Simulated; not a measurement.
**N_H in MgH2 (Pbcn), charge 0**

One charge state (0) of a substitutional impurity in MgH2 (Pbcn), run in a cell of 96 host atoms with 1 H taken out and 1 N put in.

Method: plane-wave PAW DFT, LDA; relaxation and single points of a defect supercell.

**1. Set-up**

The cell holds 96 atoms: 32 Mg, 63 H and 1 N. Its edges and angles: a = 8.841 Å, b = 10.679 Å, c = 9.686 Å, α = 90.0°, β = 90.0°, γ = 90.0°. It derives from MgH2 (space group Pbcn). Nearest the centre at fractional (0.635, 0.447, 0.539): N68 at 0.00 Å, Mg62 at 1.88 Å, Mg49 at 1.92 Å, Mg87 at 1.97 Å, H81 at 2.45 Å, H65 at 2.63 Å, H84 at 2.67 Å, H96 at 2.67 Å.

Known beforehand: the electronic dielectric constant, (4.33, 4.44, 4.44), and the static one, (11.73, 11.23, 11.76), computed on the host (DFPT, LDA).

The cell's shortest repeat is 8.8 Å.

The total moment is held at 2 μB.

**2. Geometry, LDA**

Each atom starts 0.08 Å or so off its site in a random direction. Forces are taken at one point at (¼, ¼, ¼). The moment is locked at 2 μB to get this spin state; other moments, where tried, are runs of their own.

Contents of q0_M2.relax/input.yaml:

```yaml
crystal:
  lattice:
    - [4.42042251, 0.0, 0.0]
    - [0.0, 5.33945801, 0.0]
    - [0.0, 0.0, 4.84296315]
  atoms:
    - { symbol: Mg, position: [0.5, 0.83082507, 0.75] }
    - { symbol: Mg, position: [0.0, 0.66917493, 0.25] }
    - { symbol: Mg, position: [0.5, 0.16917493, 0.25] }
    - { symbol: Mg, position: [0.0, 0.33082507, 0.75] }
    - { symbol: H, position: [0.73034228, 0.89426381, 0.42105885] }
    - { symbol: H, position: [0.23034228, 0.60573619, 0.57894115] }
    - { symbol: H, position: [0.76965772, 0.60573619, 0.92105885] }
    - { symbol: H, position: [0.26965772, 0.89426381, 0.07894115] }
    - { symbol: H, position: [0.73034228, 0.10573619, 0.92105885] }
    - { symbol: H, position: [0.23034228, 0.39426381, 0.07894115] }
    - { symbol: H, position: [0.76965772, 0.39426381, 0.42105885] }
    - { symbol: H, position: [0.26965772, 0.10573619, 0.57894115] }
  supercell: [2, 2, 2]
  defects: [{ substitution: { at: 67, symbol: "N" } }]
basis:
  ecutwfc: 420
  xc_grid: 2
hamiltonian:
  xc: lda
kpoints:
  mp_grid: { grid: [1, 1, 1], shift: [0.25, 0.25, 0.25] }
magnetization:
  spin_polarized: true
  initial_magnetization: 2
  spin_locking: { lock_magnetization: hard }
scf:
  occupations: { method: fixed }
  max_iter: 100
output:
  forces: true
  charged_corrections:
    epsilon: [4.33, 4.44, 4.44]
    static_epsilon: [11.73, 11.23, 11.76]
relax:
  f_tol: 0.01
  max_steps: 80
  random_displacement: { amplitude: 0.08, seed: 3379 }
checkpoint:
  write: "../q0_M2.relax.run"
  compress: false
  write_wavefunctions: true
  write_every: 100000
```

Started as:

```bash
$ dft run input.yaml --threads 4 --pin off --max-ram 6594MiB --backend cpu --events-out ev --progress --plain --runs-dir out
```

Numbers of over 12 decimals in the logs are rounded to 6 here.

Output:

```text
[... repeated set-up lines and file paths are left out, and long positions are rounded to six places ...]
Engine: dft, aarch64-unknown-linux-gnu
Pseudopotentials: kind: paw
Pseudopotential: Mg, paw, valence charge 10, recommended cutoff 420 eV (normal), Mg.paw
Pseudopotential: H, paw, valence charge 1, recommended cutoff 420 eV (normal), H.paw
Pseudopotential: N, paw, valence charge 5, recommended cutoff 420 eV (normal), N.paw
Functional definition: SPW92
  exchange = slater_x
  correlation = pw_c
Crystal: 96 atoms, lattice volume = 914.455 Å³
Basis set: ecut = 420 eV, 17855 PW (Γ), exchange–correlation on 120×144×144 points (8 copies of the dense FFT grid, shifted against one another)
Bands: 291, of which v1, the nominal top of the filled ones, is band 194 counted from 1 (193 counted from 0)
Symmetry: 1 space group operations
k-points: 1
Non-local potential: Mg, projectors of the file, l = 0: 3, l = 1: 2, l = 2: 1
Non-local potential: H, projectors of the file, l = 0: 2, l = 1: 1
Non-local potential: N, projectors of the file, l = 0: 2, l = 1: 2, l = 2: 1
PAW form: soft (Blöchl's): semilocal exchange-correlation on the pseudo side does not see the compensation charge
PAW frozen core: Mg, regenerated for the run's functional, and the local potential with it (the file was generated under x = pbe(κ = 0.804, μ = 0.219515), c = pbe(β = 0.066725))
PAW frozen core: N, regenerated for the run's functional, and the local potential with it (the file was generated under x = pbe(κ = 0.804, μ = 0.219515), c = pbe(β = 0.066725))
PAW one-centre angular grid: Mg, 110 points (default); XC on 64 Gauss nodes
PAW one-centre angular grid: H, 110 points (default); XC on 64 Gauss nodes
PAW one-centre angular grid: N, 110 points (default); XC on 64 Gauss nodes
Initial density: superposition of atomic densities (chi_scale 0.1, normalization cell, long waves kept (reshape's long-wave potential 0.44 eV rms))
Starting moments: Σ|m| = 2 μB on 96 of 96 sites
Initial wavefunctions: pseudopotential atomic-orbital guess
Functional: x = slater, c = lda
SCF iter   1: F=—  HF=-62245.504688 eV  |F-HF|=—  |Δ(HF+E_count)|=         —  Δρ=4.54e-2 (↑3.99e-2 ↓4.54e-2)  dr2=6.11e1  dr2_m=1.13e0  M=2.000 μB ∫|m|=2.052 μB  β_m=0.30  ethr=3.10e-3  ⟨swp⟩=5.0  Hψ=1606  notcnv=0  defer=188
preconditioner: auto → Resta (q_TF=auto, 2.365 Å⁻¹)  ε∞=2.5  [insulator: Δε(μ)=0.439 eV  Ē_g=11.475 eV  n_scr=208 (ndim 8)  ℏωp=14.1 eV  f_vac=0.000  ε∞_Penn≈2.5]
spin=Collinear: Resta preconditioning applied to the charge; magnetization (m = ρ↑ − ρ↓) channel mixes plain (no charge-response kernel on spin).
SCF iter   2: F=—  HF=-62233.159027 eV  |F-HF|=—  |Δ(HF+E_count)|=    1.23e1  Δρ=2.89e-2 (↑2.79e-2 ↓2.89e-2)  dr2=2.48e1  dr2_m=7.88e-1  M=2.000 μB ∫|m|=2.044 μB  β_m=0.55  ethr=3.10e-3  ⟨swp⟩=2.5  Hψ=748  notcnv=0  defer=180
SCF iter   3: F=—  HF=-62224.654081 eV  |F-HF|=—  |Δ(HF+E_count)|=    8.50e0  Δρ=8.30e-3 (↑6.44e-3 ↓8.30e-3)  dr2=2.58e0  dr2_m=1.97e-2  M=2.000 μB ∫|m|=2.045 μB  β_m=0.51  ethr=3.10e-3  ⟨swp⟩=2.5  Hψ=741  notcnv=0  defer=186
SCF iter   4: F=—  HF=-62224.134926 eV  |F-HF|=—  |Δ(HF+E_count)|=   5.19e-1  Δρ=3.01e-3 (↑2.00e-3 ↓3.01e-3)  dr2=1.80e-1  dr2_m=1.04e-2  M=2.000 μB ∫|m|=2.058 μB  β_m=0.63  ethr=6.66e-4  ⟨swp⟩=3.0  Hψ=737  notcnv=0  defer=190
SCF iter   5: F=—  HF=-62224.137185 eV  |F-HF|=—  |Δ(HF+E_count)|=   2.26e-3  Δρ=1.16e-3 (↑6.73e-4 ↓1.16e-3)  dr2=3.36e-2  dr2_m=1.89e-3  M=2.000 μB ∫|m|=2.057 μB  β_m=0.63  ethr=4.64e-5  ⟨swp⟩=3.5  Hψ=577  notcnv=0  defer=190
SCF iter   6: F=—  HF=-62224.136164 eV  |F-HF|=—  |Δ(HF+E_count)|=   1.02e-3  Δρ=4.98e-4 (↑2.56e-4 ↓4.98e-4)  dr2=4.66e-3  dr2_m=5.46e-4  M=2.000 μB ∫|m|=2.058 μB  β_m=0.73  ethr=8.66e-6  ⟨swp⟩=2.5  Hψ=478  notcnv=0  defer=190
SCF iter   7: F=—  HF=-62224.136224 eV  |F-HF|=—  |Δ(HF+E_count)|=   6.03e-5  Δρ=1.82e-4 (↑7.15e-5 ↓1.82e-4)  dr2=4.81e-4  dr2_m=1.06e-4  M=2.000 μB ∫|m|=2.060 μB  β_m=0.85  ethr=1.20e-6  ⟨swp⟩=2.0  Hψ=472  notcnv=0  defer=190
SCF iter   8: F=—  HF=-62224.136617 eV  |F-HF|=—  |Δ(HF+E_count)|=   3.92e-4  Δρ=5.87e-5 (↑2.03e-5 ↓5.87e-5)  dr2=4.77e-5  dr2_m=1.16e-5  M=2.000 μB ∫|m|=2.060 μB  β_m=0.93  ethr=1.24e-7  ⟨swp⟩=2.0  Hψ=592  notcnv=0  defer=190
SCF iter   9: F=—  HF=-62224.136615 eV  |F-HF|=—  |Δ(HF+E_count)|=   1.76e-6  Δρ=1.05e-5 (↑3.60e-6 ↓1.05e-5)  dr2=1.94e-6  dr2_m=3.48e-7  M=2.000 μB ∫|m|=2.060 μB  β_m=0.92  ethr=6.44e-10  ⟨swp⟩=3.0  Hψ=1652  notcnv=0
SCF iter  10: F=-62224.136615 eV  HF=-62224.136615 eV  |F-HF|=1.65e-8  |Δ(HF+E_count)|=   2.10e-7  Δρ=8.08e-7 (↑6.93e-7 ↓8.08e-7)  dr2=2.14e-8  dr2_m=8.22e-10  M=2.000 μB ∫|m|=2.061 μB  ethr=5.00e-10  ⟨swp⟩=3.0  Hψ=1211  notcnv=0
SCF 1 converged in 10 iterations: F = -62224.136615 eV  dr2 = 2.14e-8
  greatest PAW one-centre occupation: 1.001 electrons in one spin orbital (limit 2), on the Mg atom at site 61 (counted from 0), in its partial waves of l = 1
relax step   1: F+E_penalty+E_count = -62224.13661460 eV  Δ(F+E_penalty+E_count) = +0.000e0 eV  max|allowed force component| = 1.445e0 eV/Å  Δτ_max = 0.0000 Å  (10 SCF iters, dr2 threshold 2.50e-6 eV, accepted)
[... the SCF cycles and remarks between the steps are left out from here to the last step ...]
relax step   2: F+E_penalty+E_count = -62225.57004153 eV  Δ(F+E_penalty+E_count) = -1.433e0 eV  max|allowed force component| = 7.092e-1 eV/Å  Δτ_max = 0.1945 Å  (6 SCF iters, dr2 threshold 1.00e-4 eV, accepted)
relax step   3: F+E_penalty+E_count = -62226.04076011 eV  Δ(F+E_penalty+E_count) = -4.707e-1 eV  max|allowed force component| = 2.130e-1 eV/Å  Δτ_max = 0.2000 Å  (7 SCF iters, dr2 threshold 3.14e-5 eV, accepted)
relax step   4: F+E_penalty+E_count = -62226.11798036 eV  Δ(F+E_penalty+E_count) = -7.722e-2 eV  max|allowed force component| = 9.466e-2 eV/Å  Δτ_max = 0.1092 Å  (7 SCF iters, dr2 threshold 4.09e-6 eV, accepted)
relax step   5: F+E_penalty+E_count = -62226.13460777 eV  Δ(F+E_penalty+E_count) = -1.663e-2 eV  max|allowed force component| = 7.728e-2 eV/Å  Δτ_max = 0.0801 Å  (7 SCF iters, dr2 threshold 8.08e-7 eV, accepted)
relax step   6: F+E_penalty+E_count = -62226.18990624 eV  Δ(F+E_penalty+E_count) = -5.530e-2 eV  max|allowed force component| = 1.159e-1 eV/Å  Δτ_max = 0.1985 Å  (8 SCF iters, dr2 threshold 1.18e-6 eV, accepted)
relax step   7: F+E_penalty+E_count = -62226.22871049 eV  Δ(F+E_penalty+E_count) = -3.880e-2 eV  max|allowed force component| = 1.090e-1 eV/Å  Δτ_max = 0.0926 Å  (6 SCF iters, dr2 threshold 8.95e-6 eV, accepted)
[...]
relax step  13: F+E_penalty+E_count = -62226.80881984 eV  Δ(F+E_penalty+E_count) = +3.023e-2 eV  max|allowed force component| = 3.453e-1 eV/Å  Δτ_max = 0.2000 Å  (6 SCF iters, dr2 threshold 6.00e-5 eV, rejected (line search))
relax step  14: F+E_penalty+E_count = -62226.87021806 eV  Δ(F+E_penalty+E_count) = -3.117e-2 eV  max|allowed force component| = 9.290e-2 eV/Å  Δτ_max = 0.0943 Å  (9 SCF iters, accepted)
relax step  15: F+E_penalty+E_count = -62226.87424999 eV  Δ(F+E_penalty+E_count) = -4.032e-3 eV  max|allowed force component| = 1.288e-1 eV/Å  Δτ_max = 0.0391 Å  (7 SCF iters, dr2 threshold 5.39e-7 eV, accepted)
relax step  16: F+E_penalty+E_count = -62226.87605898 eV  Δ(F+E_penalty+E_count) = -1.809e-3 eV  max|allowed force component| = 5.244e-2 eV/Å  Δτ_max = 0.0748 Å  (7 SCF iters, dr2 threshold 1.04e-6 eV, accepted)
relax step  17: F+E_penalty+E_count = -62226.87836671 eV  Δ(F+E_penalty+E_count) = -2.308e-3 eV  max|allowed force component| = 3.636e-2 eV/Å  Δτ_max = 0.0198 Å  (6 SCF iters, dr2 threshold 4.55e-7 eV, accepted)
relax step  18: F+E_penalty+E_count = -62226.87919140 eV  Δ(F+E_penalty+E_count) = -8.247e-4 eV  max|allowed force component| = 4.266e-2 eV/Å  Δτ_max = 0.0234 Å  (6 SCF iters, dr2 threshold 2.19e-7 eV, accepted)
relax step  19: F+E_penalty+E_count = -62226.87969078 eV  Δ(F+E_penalty+E_count) = -4.994e-4 eV  max|allowed force component| = 1.382e-2 eV/Å  Δτ_max = 0.0268 Å  (6 SCF iters, dr2 threshold 8.75e-7 eV, accepted)
relax step  20: F+E_penalty+E_count = -62226.87991528 eV  Δ(F+E_penalty+E_count) = -2.245e-4 eV  max|allowed force component| = 8.147e-3 eV/Å  Δτ_max = 0.0192 Å  (6 SCF iters, accepted)
SCF iter   1: F=—  HF=-62226.879633 eV  |F-HF|=—  |Δ(HF+E_count)|=         —  Δρ=1.47e-4 (↑1.28e-4 ↓1.47e-4)  dr2=2.92e-4  dr2_m=4.12e-5  M=2.000 μB ∫|m|=2.037 μB  β_m=0.30  ethr=8.90e-7  ⟨swp⟩=5.0  Hψ=1119  notcnv=0  defer=190
SCF iter   2: F=—  HF=-62226.879629 eV  |F-HF|=—  |Δ(HF+E_count)|=   3.81e-6  Δρ=1.03e-4 (↑9.26e-5 ↓1.03e-4)  dr2=1.46e-4  dr2_m=2.13e-5  M=2.000 μB ∫|m|=2.037 μB  β_m=0.65  ethr=7.52e-8  ⟨swp⟩=1.5  Hψ=621  notcnv=0  defer=188
SCF iter   3: F=—  HF=-62226.879612 eV  |F-HF|=—  |Δ(HF+E_count)|=   1.79e-5  Δρ=1.46e-5 (↑1.13e-5 ↓1.46e-5)  dr2=7.40e-6  dr2_m=2.43e-7  M=2.000 μB ∫|m|=2.037 μB  β_m=0.60  ethr=3.76e-8  ⟨swp⟩=2.0  Hψ=723  notcnv=0  defer=183
SCF iter   4: F=—  HF=-62226.879993 eV  |F-HF|=—  |Δ(HF+E_count)|=   3.81e-4  Δρ=8.16e-6 (↑5.05e-6 ↓8.16e-6)  dr2=1.65e-6  dr2_m=6.86e-8  M=2.000 μB ∫|m|=2.037 μB  β_m=0.55  ethr=1.91e-9  ⟨swp⟩=2.0  Hψ=531  notcnv=0  defer=183
iter 5 did not close the SCF: its close was put off for a magnetic moment that had not settled (scf_convergence_deferred on its scf_iter line)
SCF iter   5: F=-62226.879992 eV  HF=-62226.879992 eV  |F-HF|=8.00e-9  |Δ(HF+E_count)|=   2.28e-7  Δρ=2.24e-6 (↑2.24e-6 ↓2.12e-6)  dr2=8.98e-8  dr2_m=7.01e-9  M=2.000 μB ∫|m|=2.037 μB  β_m=0.74  ethr=2.58e-11  ⟨swp⟩=2.5  Hψ=1510  notcnv=0
SCF iter   6: F=-62226.879992 eV  HF=-62226.879992 eV  |F-HF|=1.80e-9  |Δ(HF+E_count)|=   3.09e-9  Δρ=5.15e-7 (↑3.89e-7 ↓5.15e-7)  dr2=6.30e-9  dr2_m=3.83e-10  M=2.000 μB ∫|m|=2.037 μB  ethr=2.31e-11  ⟨swp⟩=2.0  Hψ=1305  notcnv=0
SCF 21 converged in 6 iterations: F = -62226.879992 eV  dr2 = 6.30e-9
relax step  21: F+E_penalty+E_count = -62226.87999232 eV  Δ(F+E_penalty+E_count) = -7.704e-5 eV  max|allowed force component| = 8.377e-3 eV/Å  Δτ_max = 0.0106 Å  (6 SCF iters, accepted)
NSCF: frozen V_eff on 1 k-points
the band table was solved once a step of the walk had ended and its energy, with any forces and stress, was formed, with the checks that follow a solve (2642 applications of the Hamiltonian). They found nothing against the state; [...]
SCF converged after 6 iterations
Stability checked in part: among states of this total moment the steps that led to this state did not find it unstable. No probe was made; neither looks for a lower state of another moment (fixed_total_moment; see scf.lower_state_search)
Magnetization: 2.0000 μB (195.0000 up, 193.0000 down)
Absolute magnetization: 2.0362 μB (∫|ρ↑−ρ↓|, with the PAW one-centre terms)
Spin contamination: 0.0037 ħ² per cell (⟨S²⟩ above its minimum at these occupations)
Per-site moments (μB) at R_I (Å): [(0.010473, 0.765512), (0.000218877, 0.769235), (0.000488461, 0.777705), [... 93 left out ...]
Free energy (F): -62226.879992 eV
Harris-Foulkes:  -62226.879992 eV  (|F-HF|=1.80e-9)
Internal energy: -62226.879992 eV  (E = F + TS)
E sigma→0 (E₀):  -62226.879992 eV
Fermi energy:    3.903195 (↑ 4.797845, ↓ 2.551717) eV
--- Per-component energies (eV) ---
  E_band       = -11816.009472
  E_kinetic    = 3444.973585
  E_local      = -54349.660575  (includes V_loc(G=0)·N_el)
  E_nonlocal   = 3206.460398
  E_hartree    = 19430.878332
  E_xc         = -1554.336713
  E_vxc        = -2022.922502  (∫ρ·V_xc dr)
  E_paw        = -8818.307432  (= ΣΔE_a)
  E_vpaw       = -956.541282  (= ΣTr[D̂ρ^β])
  E_aug_tail   = -0.076239  (compensation charges beyond the density's cutoff)
  E_ewald      = -23591.706732
  E_core_change = 4.895383  (= ΣΔE_core)
  E_smearing   = -0.000000  (= −TS)
  E_closure    = -0.000000  (closes the sum)
  Σ components = -62226.879992   (vs F -62226.879992, Δ=0.00e0)
--- Forces (eV/Å), atoms counted from 1 ---
  atom   1  Mg    -0.00004662     0.00114784    -0.00069953
  atom   2  Mg     0.00012885    -0.00022158     0.00040144
  [... 46 atoms left out ...]
  atom  49  Mg     0.00070058     0.00083935     0.00015132
  [... 12 atoms left out ...]
  atom  62  Mg    -0.00104738     0.00109999     0.00053320
  [... 2 atoms left out ...]
  atom  65  H     -0.00016235     0.00026628     0.00009040
  [... 2 atoms left out ...]
  atom  68  N      0.00578716    -0.00646517     0.00837786
  [... 1 atom left out ...]
  atom  70  H      0.00050006    -0.00105147    -0.00043533
  [... 10 atoms left out ...]
  atom  81  H     -0.00120853     0.00003241     0.00084171
  [... 2 atoms left out ...]
  atom  84  H     -0.00041872     0.00089006    -0.00088227
  [... 2 atoms left out ...]
  atom  87  Mg     0.00117888    -0.00008932    -0.00390212
  [... 6 atoms left out ...]
  atom  94  H     -0.00070335     0.00104427    -0.00072033
  [... 1 atom left out ...]
  atom  96  H     -0.00115342    -0.00135879    -0.00007012
  max |Σ_I F_I| component: 4.05e-5 eV/Å
--- Band table (eV) ---
  k-point 0 ↑: bands = ["-70.7178", "-70.5884", "-70.5754", "-70.5663", [... 283 left out ...] "13.5736", "13.6452", "13.6790", "13.7435"]
  k-point 0 ↓: bands = ["-70.7010", "-70.5742", "-70.5737", "-70.5633", [... 283 left out ...] "13.6170", "13.6868", "13.7338", "13.7851"]
--- Relaxed structure (21 steps of the walk, 20 accepted, 0 SCFs on fresh bases) ---
  F+E_penalty+E_count = -62226.87999232 eV   max|allowed force component| = 8.377e-3 eV/Å
  atoms:
    - { symbol: Mg, position: [0.242009, 0.412486, 0.374942] }
    - { symbol: Mg, position: [-0.002992, 0.334675, 0.124607] }
    [... 46 atoms left out ...]
    - { symbol: Mg, position: [0.743477, 0.426732, 0.368585] }
    [... 12 atoms left out ...]
    - { symbol: Mg, position: [0.500764, 0.335796, 0.633792] }
    [... 2 atoms left out ...]
    - { symbol: H, position: [0.860673, 0.443810, 0.709421] }
    [... 2 atoms left out ...]
    - { symbol: N, position: [0.591682, 0.481061, 0.517928] }
    [... 1 atom left out ...]
    - { symbol: H, position: [0.613585, 0.199193, 0.542849] }
    [... 10 atoms left out ...]
    - { symbol: H, position: [0.871405, 0.553698, 0.461314] }
    [... 2 atoms left out ...]
    - { symbol: H, position: [0.635144, 0.556728, 0.262383] }
    [... 2 atoms left out ...]
    - { symbol: Mg, position: [0.752363, 0.582321, 0.627928] }
    [... 6 atoms left out ...]
    - { symbol: H, position: [0.615659, 0.700766, 0.541677] }
    [... 1 atom left out ...]
    - { symbol: H, position: [0.638828, 0.554934, 0.796121] }
```

Wall time 6 min (4 threads of Arm Neoverse V2, shared host); peak memory 2.8 GiB.

Relaxation path:

```tsv
step	energy less that of the first step (eV)	largest force component (eV/Å)
1	0.0000	1.4451
2	-1.4334	0.7092
3	-1.9041	0.2130
4	-1.9814	0.0947
5	-1.9980	0.0773
6	-2.0533	0.1159
7	-2.0921	0.1090
8	-2.1374	0.2711
9	-2.2386	0.7272
10	-2.3973	1.2736
11	-2.5950	2.0262
12	-2.7024	0.7044
13	-2.6722	0.3453
14	-2.7336	0.0929
15	-2.7376	0.1288
16	-2.7394	0.0524
17	-2.7418	0.0364
18	-2.7426	0.0427
19	-2.7431	0.0138
20	-2.7433	0.0081
21	-2.7434	0.0084
```

Relaxation step 13 was tried and not accepted.

The atoms that moved most (Å, from the sites as typed, ahead of the random displacement, the mean shift of all atoms taken out):

```tsv
atom	dx	dy	dz	length
H33	0.985	-0.506	0.454	1.197
N68	-0.377	0.358	-0.213	0.562
H84	0.008	0.037	-0.267	0.270
Mg76	0.090	-0.117	-0.052	0.156
Mg49	-0.053	0.117	-0.067	0.144
Mg75	0.061	0.046	-0.103	0.128
H17	-0.073	-0.014	0.037	0.083
Mg62	0.012	0.009	0.080	0.082
```

The largest force component ends at 0.0084 eV/Å, within the tolerance of 0.01 eV/Å. The energy fell by 2.74 eV, counted from the randomly displaced start.

Neighbours of N68 at the end:

```tsv
atom	distance (Å)
H33	1.060
Mg49	2.057
Mg62	2.077
Mg87	2.079
H94	2.367
Mg76	2.454
H84	2.632
H81	2.649
```

Among the atoms that came to bonding distance: H33–N68 1.06 Å (from 2.75).

[end of part 1 of 2]

[Logs are printed without paths, hosts, clocks, repeated set-up lines and the standing remarks that a program may print on its own settings, such as how far it seeks lower states.]

[Hosts, paths, dates, database ids (printed as entryN), source tags and the programs' standing remarks are cut or masked in the printed files.]

[A defect's name tells the site on which it was built; relaxed atoms can leave that site.]

[For some hosts the program warned that the k-mesh of the response run may be too coarse for force constants and the static dielectric constant; such warnings are not shown here.]
